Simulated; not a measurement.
# A hole started on one O atom in VCrO4 (Cmcm), part 3 of 3

Aim: find out whether an added hole stays on one O atom in VCrO4 (Cmcm) by distorting the lattice there, how its energy compares with the band edge, and how the answer depends on the level of theory. The model is a cell of 48 host atoms.

Plane-wave PAW DFT, PBEsol+U; relaxation of all atoms of a supercell at fixed charge in a uniform background; PAW set soft_1.

So far. Step 2 (Relaxation with the hole, PBEsol+U (6 eV)): The sizes of all changes add to about 1.2 μB, shared by more than 30 atoms in effect: the carrier has spread out. Step 4 (States in the gap, PBEsol+U (6 eV)): Under PBEsol+U (6 eV) at the zone centre alone, the highest filled state is spin down, spread over 15 of 48 atoms, and the lowest empty one, 0.07 eV above it, is spin down, spread over 26 of 48 atoms.

## 4. States in the gap, PBEsol+U (6 eV) (continued)

Level of this step: plane-wave PAW DFT, PBEsol+U; single point of a supercell at fixed charge in a uniform background; PAW set soft_1.

Valence density in the bc plane at fractional x = 0.603, through the centre, with atoms of V and O within 0.45 Å of it. It is the smooth field of the valence electrons, not physical close to the nuclei.

Ten steps, logarithmic in the rise over the least value, from '_' (0.0 e/Å³) to '@' (7.5 e/Å³), each cell a mean:
```
____..::::--::::::==++++--::==++**++--..______
__....::--==--::::--++++==----++****==::..____
::::::--------::::::--====--::--======::......
----++****==--::....::------::::::----::....::
--==**%%@@%%==::..____..::::......::::::......
::--++%%@@@@**--::..____..........------::....
....--++####**++++--..________..::==**##**--..
..__..::--==**%%%%##==..______..::++##@@%%**--
..______..--++%%@@@@**--______..::==##@@@@##==
..________..--**%%%%**--..____....--==**##**==
..__________..--++++++--....::::::::::--==--::
______..........::--==--::::--====--::........
____..::::--::::::==++++--::==++**++--..______
__....::--==--::::--++++==----++****==::..____
::::::--------::::::--====--::--======::......
----++****==--::....::------::::::----::....::
--==**%%@@%%==::..____..::::......::::::......
::--++%%@@@@**--::..____..........------::....
....--++####**++++--..________..::==**##**--..
..__..::--==**%%%%##==..______..::++##@@%%**--
..______..--++%%@@@@**--______..::==##@@@@##==
..________..--**%%%%**--..____....--==**##**==
..__________..--++++++--....::::::::::--==--::
______..........::--==--::::--====--::........
```
Columns run along b (8.2 Å), rows up along c (10.0 Å). Atoms in or near the plane, at fractional coordinates: V at (0.20, 0.30), V at (0.20, 0.80), O at (0.85, 0.15), O at (0.85, 0.65), O at (0.37, 0.13), O at (0.37, 0.63).

Uncorrected and at zero smearing, the relaxed cell and the carrier in the undistorted cell agree within 0.02 eV.

No level is given here: the program refused to align this charged cell with the host.

## 5. Relaxing again with PBEsol+U (4 eV)

U goes from 6.0 to 4.0 eV, from the same distorted start, to see how the trapping follows it.

qp1_M1_trap.U4relax/input.yaml

```yaml
crystal:
  lattice:
    - [0.0, 8.27410841, 6.04108019]
    - [5.55936973, -2.3e-07, 6.04108051]
    - [5.55936973, 8.27410864, -3.2e-07]
  atoms:
    - { symbol: V, position: [0.05276, 0.69724, 0.30276] }
    - { symbol: V, position: [0.05276, 0.69724, 0.80276] }
[... 1 atom line left out ...]
    - { symbol: V, position: [0.546769, 0.176745, 0.823255] }
[... 7 atom lines left out ...]
    - { symbol: Cr, position: [0.489464, 0.513515, 0.486485], spin: 3.0 }
[... 6 atom lines left out ...]
    - { symbol: O, position: [0.753251, 0.496748, 0.268516] }
[... 12 atom lines left out ...]
    - { symbol: O, position: [0.518515, 0.731484, 0.503252] }
[... 7 atom lines left out ...]
    - { symbol: O, position: [0.602868, 0.366895, 0.633105], spin: 1.0 }
[... 1 atom line left out ...]
    - { symbol: O, position: [0.383105, 0.147132, 0.852868] }
[... 5 atom lines left out ...]
    - { symbol: O, position: [0.897132, 0.133105, 0.866895] }
  host:
    repeats: [1, 1, 1]
    atoms:
      - { symbol: V, position: [0.05276, 0.69724, 0.30276] }
      - { symbol: V, position: [0.05276, 0.69724, 0.80276] }
      # ... 46 more atoms of the perfect host
total_charge: 1
basis:
  ecutwfc: 420
  xc_grid: 2
hamiltonian:
  xc: pbesol
  hubbard:
    sites: [{ species: V, l: d, u_eff: 4.0 }, { species: Cr, l: d, u_eff: 4.0 }]
    projectors: ortho-atomic
  pseudopotentials: { kind: paw, paw: { folder: soft_1 }, xc_functional: pbe }
kpoints:
  mp_grid: { grid: [1, 1, 1] }
magnetization:
  spin_polarized: true
  initial_magnetization: 1
  spin_locking: { lock_magnetization: hard }
scf:
  occupations: { method: fixed }
  max_iter: 100
output:
  forces: true
  charged_corrections:
    epsilon: [5.36, 5.4, 4.98]
    static_epsilon: [10.13, 9.59, 8.31]
    defect_position: [0.602867, 0.366894, 0.633106]
relax:
  f_tol: 0.025
  max_steps: 60
  random_displacement: { amplitude: 0.02, seed: 8016 }
checkpoint:
  write: "../qp1_M1_trap.U4relax.run"
  compress: false
  write_wavefunctions: true
  write_every: 100000
```

Launch:

```
dft run input.yaml --threads 4 --pin off --max-ram 9420MiB --backend cpu --events-out ev --progress --plain --runs-dir out
```

The job ended after 3 min (4 threads of Arm Neoverse V1, shared host; peak memory 1.2 GiB).

The relaxation took 15 steps and gained 1.43 eV from the distorted start.

From the single point at the end of this step. Largest changes of the moments: 0.22 μB on Cr15, 0.21 μB on Cr14 and 0.04 μB on O23. The sizes of all changes add to about 1.1 μB, shared by about 11 atoms in effect, 39 % of it within 3.2 Å of the largest: partly localised.

No level is given here: the program refused to align this charged cell with the host.

## 6. Relaxing again with PBEsol+U (3 eV)

U goes from 4.0 to 3.0 eV, from the same distorted start, to see how the trapping follows it.

qp1_M1_trap.U3relax/input.yaml, as its differences from qp1_M1_trap.U4relax/input.yaml of step 5:

```diff
@@ -35,3 +35,3 @@
   hubbard:
-    sites: [{ species: V, l: d, u_eff: 4.0 }, { species: Cr, l: d, u_eff: 4.0 }]
+    sites: [{ species: V, l: d, u_eff: 3.0 }, { species: Cr, l: d, u_eff: 3.0 }]
     projectors: ortho-atomic
@@ -58,3 +58,3 @@
 checkpoint:
-  write: "../qp1_M1_trap.U4relax.run"
+  write: "../qp1_M1_trap.U3relax.run"
   compress: false
```

Wall time 3.2 min (4 threads); peak memory 1.2 GiB.

The relaxation took 16 steps and gained 1.52 eV from the distorted start.

From the single point at the end of this step. Largest changes of the moments: 0.25 μB on Cr14, 0.24 μB on Cr15 and 0.03 μB on O29. The sizes of all changes add to about 1.0 μB, shared by 7.6 atoms in effect, 39 % of it within 3.2 Å of the largest: partly localised.

No level is given here: the program refused to align this charged cell with the host.

## 7. All levels of theory side by side

| level of theory | atoms | atoms that share the moment | localised | time for the trial state |
| --- | --- | --- | --- | --- |
| PBEsol+U (6 eV) | relaxed | more than 30 | no | 98 s |
| PBEsol+U (4 eV) | relaxed | about 11 | partly | 3.3 min |
| PBEsol+U (3 eV) | relaxed | 7.6 | partly | 3.5 min |

## 8. Summary of results

- carrier localised (PBEsol+U (6 eV)): no

**Reading.** With PBEsol+U (6 eV) the hole did not stay localised from this start: it is shared by more than 30 of the 48 atoms in effect. No U acts on O, so these runs are biased against a carrier trapped there. The host's magnetic order was assumed (antiferromagnetic in the unit cell, high spin) and need not be the ground state. The total moment is locked, so a carrier of the other spin direction was not tried. The point with the carrier in the undistorted cell ran without the search for lower states. One trial site was relaxed, so another site or form can lie lower. Limits: sampling at the zone centre alone can move energies of charged and open-shell states by tenths of an eV or more in cells of this size; the images are only 8.2 Å apart; gap and trapping depend on the U chosen (V d 6.0 eV, Cr d 6.0 eV).

[Logs are printed without paths, hosts, clocks, repeated set-up lines and the standing remarks that a program may print on its own settings, such as how far it seeks lower states.]

[Hosts, paths, dates, database ids (printed as entryN), source tags and the programs' standing remarks are cut or masked in the printed files.]

[For some hosts the program warned that the k-mesh of the response run may be too coarse for force constants and the static dielectric constant; such warnings are not shown here.]
